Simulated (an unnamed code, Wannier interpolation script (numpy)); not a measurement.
# TiAg: Hall response under strain, part 2 of 2

How sensitive is the Hall response of TiAg to the lattice?

unnamed code; PBEsol, plane waves, spinors with spin–orbit coupling; Wannier interpolation.

So far. Step 4 (Sums over the zone): On the meshes from coarse to fine the spin Hall component z:xy at 300 K reads -17, -13 and -13 (hbar/e) S/cm. The value is small. Step 5 (SCF on spinors, the unnamed code): The run ends ferromagnetic, in the typed pattern.

### Step 7. Sums over the zone

Level of this step: Wannier interpolation of PBEsol plane-wave DFT on spinors with spin-orbit coupling, norm-conserving fully relativistic potentials; rigid bands, intrinsic parts; majority spin along the axis (Wannier interpolation script (numpy)).

The script again builds its own model from the overlaps and sums it.

berry.in

```
seed = w
model = projections
fermi_energy = 15.49034
temperature = 300
threads = 2
electrons = 15
moments = 0.000 -0.000 0.695  -0.000 -0.000 0.067
meshes = 15 15 12  35 35 28  50 50 40
reduce_mesh = true
outer_window = 7.87 52.77
frozen_window = 7.87 18.49
subspace_iterations = 15
spread_steps = 150
start = atomic
l_leaves_out = 2 5  # p shells of the metals
broadening = 0.05
plane = -0.0 -0.5 -0.5  0 1 0  0 0 1
plane_points = 61
node_window = 0.2
node_mesh = 14
tight_binding_limit = true
bands_file = bands.tsv
path = 0 0 0  0 0.5 0  0.5 0.5 0  0 0 0  0 0 0.5  0 0.5 0.5
check_window = 1.5
```

On the command line:

```
$ python berry.py berry.in
```

Numbers of over 12 decimals in the logs are rounded to 6 here.

The program printed:

```text
Wannier interpolation of Berry-phase quantities

 bands 88, functions 36, k-points 100 (5 5 4), neighbours 6
 states in the outer window: 64 to 71; frozen: 19 to 24
 subspace: Omega_I = 28.2115 A^2 after 15 iterations; least singular value of the projections 5.57e-02; spread descent 47 steps; share on the trial orbitals 0.9891
 total spread 45.9617 A^2
   n      centre (A)                     spread (A^2)
   1    1.4809    1.4809    1.9570     1.7384
   2    1.4809    1.4809    1.9570     1.7353
   3    1.4809    1.4809    1.9570     2.1353
   4    1.4809    1.4809    1.9570     2.1389
   5    1.4809    1.4809    1.9570     2.1475
   6    1.4809    1.4809    1.9570     2.2081
[...]
sums are averaged over 16 operations of the point group (8 with time reversal)
 Fermi level of the model for 15 electrons at 300 K: 15.5362 eV (+46 meV from the typed one)

 bands on the path within 1.5 eV of the Fermi level: miss against the run's own, r.m.s. 13.1 meV, largest 108 meV (956 levels)
 model ready after 17 s

 anomalous Hall conductivity at the Fermi level (S/cm)
   mesh            T = 0: yz          zx          xy    |  T: yz          zx          xy       seconds   points summed
   15   15   12          0.0         0.0        89.7  |         0.0         0.0       142.8       4.9      2700
   35   35   28          0.0         0.0      -911.5  |         0.0         0.0       -82.8       7.1      4000
   50   50   40          0.0         0.0       191.6  |         0.0         0.0         6.4      22.6     12600
 mesh 15 15 12: spin Hall z:xy x:yz y:zx     -88.6     343.0     264.7; orbital    2738.4    2360.7    2352.3; Nernst   0.000   0.000   1.167
 mesh 35 35 28: spin Hall z:xy x:yz y:zx     -77.3     363.1     165.0; orbital    2763.1    2414.5    2319.6; Nernst   0.000   0.000  -0.339
 mesh 50 50 40: spin Hall z:xy x:yz y:zx     -57.6     442.5     153.8; orbital    2765.3    2388.1    2323.6; Nernst   0.000   0.000   0.111
 without the off-diagonal position elements, mesh 35 35 28, at T:         0.0         0.0       -81.7
 largest part removed by the averaging on the shifted mesh 15 15 12 (noise of model and mesh): ahc 41, shc 52, ohc 291

 at the Fermi level, T = 300 K: states below 15.002, density of states 2.272 /eV a cell
 anomalous Nernst conductivity yz zx xy (A/(m K)):     0.000     0.000     0.111
 plasma energies xx yy zz (eV):    5.087    5.087    5.239
 spin moment of the model (muB):    0.000    0.000    1.036
 orbital moment about the atoms (muB):   0.0000   0.0000  -0.0111
 spin Hall conductivity ((hbar/e) S/cm); rows current, columns field
   x         0.0        0.0        0.0
             0.0        0.0      442.5
             0.0     -153.8        0.0
   y         0.0        0.0     -442.5
             0.0        0.0        0.0
           153.8        0.0        0.0
   z         0.0      -57.6        0.0
            57.6        0.0        0.0
             0.0        0.0        0.0
 orbital (atom-centred) Hall conductivity ((hbar/e) S/cm); rows current, columns field
   x         0.0        0.0        0.0
             0.0        0.0     2388.1
             0.0    -2323.6        0.0
   y         0.0        0.0    -2388.1
             0.0        0.0        0.0
          2323.6        0.0        0.0
   z         0.0     2765.3        0.0
         -2765.3        0.0        0.0
             0.0        0.0        0.0
[...]
curvature map on 61 x 61 points: largest |Omega| x y z (A^2)        0.0        3.1        3.9

 touching points of neighbouring bands within 0.2 eV: 22 found (21 s; the search isn't exhaustive)
    k (fractional)              lower band  E-EF (eV)  Chern number
   0.2325   0.2325  -0.2216       14      -0.132 line or unresolved
   0.2325   0.2325   0.2216       14      -0.132 line or unresolved
  -0.2325   0.2325  -0.2216       14      -0.132 line or unresolved
   0.2325  -0.2325  -0.2216       14      -0.132 line or unresolved
  -0.3969  -0.1865  -0.1530       15       0.078       +1
  -0.1865  -0.3969  -0.1530       15       0.078       +1
   0.2299  -0.1999   0.0000       14       0.137 line or unresolved
  -0.1999   0.2299   0.0000       14       0.137 line or unresolved
   0.2162   0.2207   0.0000       14       0.146 line or unresolved
   0.2325  -0.2325   0.2216       14      -0.132 line or unresolved
  -0.2325   0.2325   0.2216       14      -0.132 line or unresolved
  -0.1865  -0.3969   0.1530       15       0.078       -1
  -0.3969  -0.1865   0.1530       15       0.078       -1
   0.2986  -0.2082   0.5000       15       0.199 line or unresolved
  -0.2082   0.2986   0.5000       15       0.199 line or unresolved
  -0.2325  -0.2325  -0.2216       14      -0.132 line or unresolved
  -0.1805  -0.2344   0.0000       14       0.117 line or unresolved
   0.2341   0.0233   0.0000       14       0.003 line or unresolved
   0.0233   0.2341   0.0000       14       0.003 line or unresolved
   0.0011   0.0011  -0.1117       15       0.189 line or unresolved
   0.1521   0.3864  -0.5000       15      -0.031 line or unresolved
   0.3864   0.1521  -0.5000       15      -0.031 line or unresolved

 done after 83 s
```

Run time: 84 s. Hardware: 2 threads of Arm Neoverse V1, shared host; peak memory 0.43 GiB.

Counting electrons on the dense mesh moves the Fermi energy by +46 meV from the typed one; the mesh and smearing of the self-consistent run and the miss of the model all enter. All sums of the script use the moved value.

The model follows the run's bands within 1.5 eV of the Fermi energy to 13 meV r.m.s. and 108 meV at worst, inside the 50 and 400 meV that were set as limits.

On the meshes from coarse to fine the Hall conductivity along the spin axis at 300 K reads 143, -83 and 6 S/cm. The value is small, and the last step changes it by about 89.

On the meshes from coarse to fine the spin Hall component z:xy at 300 K reads -89, -77 and -58 (hbar/e) S/cm. The last step changes it by about 34 %, so the sum is not converged.

### Step 8. The other members

The remaining members follow the same steps, on meshes that follow the cell. Their meshes and the values on the three meshes of the zone sum are listed; a run whose values don't stand shows the reason.

```
                 run  SCF mesh  Wannier mesh  finest sum  net moment (μB)  Hall value where the run is magnetic, else spin Hall, on the three meshes
volume strain +0.060     7×7×5         5×5×4    50×50×40             1.10                                                               128, 84, -45
 axial strain +0.040     7×7×5         5×5×3    55×55×33             0.98                                                  the model's moment is off
volume strain -0.030     7×7×5         5×5×4    55×55×44             1.00                                                              118, -6, -308
```

### Step 9. Side by side

```
                 run  Hall conductivity along the spin axis (S/cm)  spin Hall conductivity ((hbar/e) S/cm)  miss along the path near the Fermi energy, r.m.s. (eV)  core-minutes
          unstrained                                           -47                                     -13                                                  0.0149            11
 axial strain -0.040                                             6                                     -58                                                  0.0131            12
volume strain +0.060                                           -45                                     -12                                                  0.0130            14
volume strain -0.030                                          -308                                     -10                                                  0.0152           9.0
```

The runs together. Anomalous Hall conductivity against shift of the Fermi energy, zero at the neutral filling:

```
shift of the Fermi energy (eV)  unstrained (S/cm)  axial strain -0.040 (S/cm)  volume strain +0.060 (S/cm)  volume strain -0.030 (S/cm)
                         -1.50              -79.1                        -499                        -71.5                        -73.2
                         -1.40               -301                        -853                         -257                         -169
                         -1.25               -681                        -959                         -884                         -250
                         -1.15               -815                         657                         -994                         -140
                         -1.00               -138                        1656                        -18.5                          2.3
                         -0.90                831                         206                          827                          184
                         -0.80               1237                         229                          783                          245
                         -0.65               23.7                        73.4                          220                          135
                         -0.55                102                        74.5                          162                         73.4
                         -0.40                296                          24                        -30.5                        -86.4
                         -0.30                -59                        -177                          114                        -98.1
                         -0.20                112                       -59.5                         66.5                          0.8
                         -0.05              -31.6                        10.8                        -34.5                        -55.2
                          0.00              -47.1                         6.4                        -44.9                         -308
                          0.05              -26.3                         6.8                        -12.1                         -320
                          0.20                4.8                          59                         23.5                         -6.6
                          0.30                 65                        26.7                         22.4                           71
                          0.40                111                          44                         86.6                          112
                          0.55                130                         235                         95.9                          140
                          0.65                152                         260                          106                          160
                          0.80               -228                        -110                         -290                         37.9
                          0.90               -217                        34.6                        -65.8                         -135
                          1.00              -15.5                        56.4                          121                        -72.6
                          1.15                369                         236                        -12.3                         62.1
                          1.25                122                         135                          362                         65.1
                          1.40                232                         152                         70.6                         -394
                          1.50                189                        -162                        -71.8                         53.3
```

### Step 10. Results

```yaml
hall_conductivity_along_the_spin_axis_unstrained: -47 S/cm, in doubt
hall_conductivity_along_the_spin_axis_axial_strain_minus_0p040: 6 S/cm, in doubt
hall_conductivity_along_the_spin_axis_volume_strain_plus_0p060: -45 S/cm, in doubt
hall_conductivity_along_the_spin_axis_volume_strain_minus_0p030: -308 S/cm, in doubt
```

**Reading.** The Hall conductivity along the spin axis spans -308 to 6, but some of these values are in doubt, so no trend is shown. Atoms moved with the cell and were not relaxed. In doubt for unstrained: the Hall value (not converged in the mesh) and the spin Hall value (on the coarsest mesh the averaging over the point group removed a part that isn't small against it). In doubt for axial strain -0.040: the Hall value (not converged in the mesh; on the coarsest mesh the averaging over the point group removed a part that isn't small against it) and the spin Hall value (not converged in the mesh; on the coarsest mesh the averaging over the point group removed a part that isn't small against it). In doubt for volume strain +0.060: the Hall value (not converged in the mesh) and the spin Hall value (its sign changes between the meshes; on the coarsest mesh the averaging over the point group removed a part that isn't small against it). In doubt for volume strain -0.030: the Hall value (not converged in the mesh) and the spin Hall value (on the coarsest mesh the averaging over the point group removed a part that isn't small against it). The net moments of the self-consistent runs, an atom, are 0.52 μB (unstrained), 0.53 μB (axial strain -0.040), 0.55 μB (volume strain +0.060), 0.49 μB (axial strain +0.040) and 0.50 μB (volume strain -0.030). The last mesh step of the sums reaches 302 S/cm, and differences under that aren't resolved. The key l_leaves_out is set in some of the runs alone, so the orbital Hall values in their logs rest on different operators. Some of the Wannier steps also ran the program's own minimisation, which adds to their cost and isn't used in the sums. Axial strain changes the main axis by the stated share at fixed volume. Only the intrinsic part is computed; wherever there are carriers, scattering adds side-jump and skew parts of either sign. The typed magnetic state was kept; it was not shown to be the lowest, and a real sample may order otherwise.

[Logs and program files are shortened in this print: banners, set-up blocks, solver, clock and traceback lines can be left out without a mark of their own.]

[Logs are printed without paths, hosts, clocks, repeated set-up lines and the standing remarks that a program may print on its own settings, such as how far it seeks lower states.]

[Hosts, paths, dates, database ids (printed as entryN), source tags and the programs' standing remarks are cut or masked in the printed files.]

[Where a cell is said to come from a database of computed structures, the database is the Materials Project.]

[Lattice constants of own cells that a recipe calls measured were typed without a cited source.]
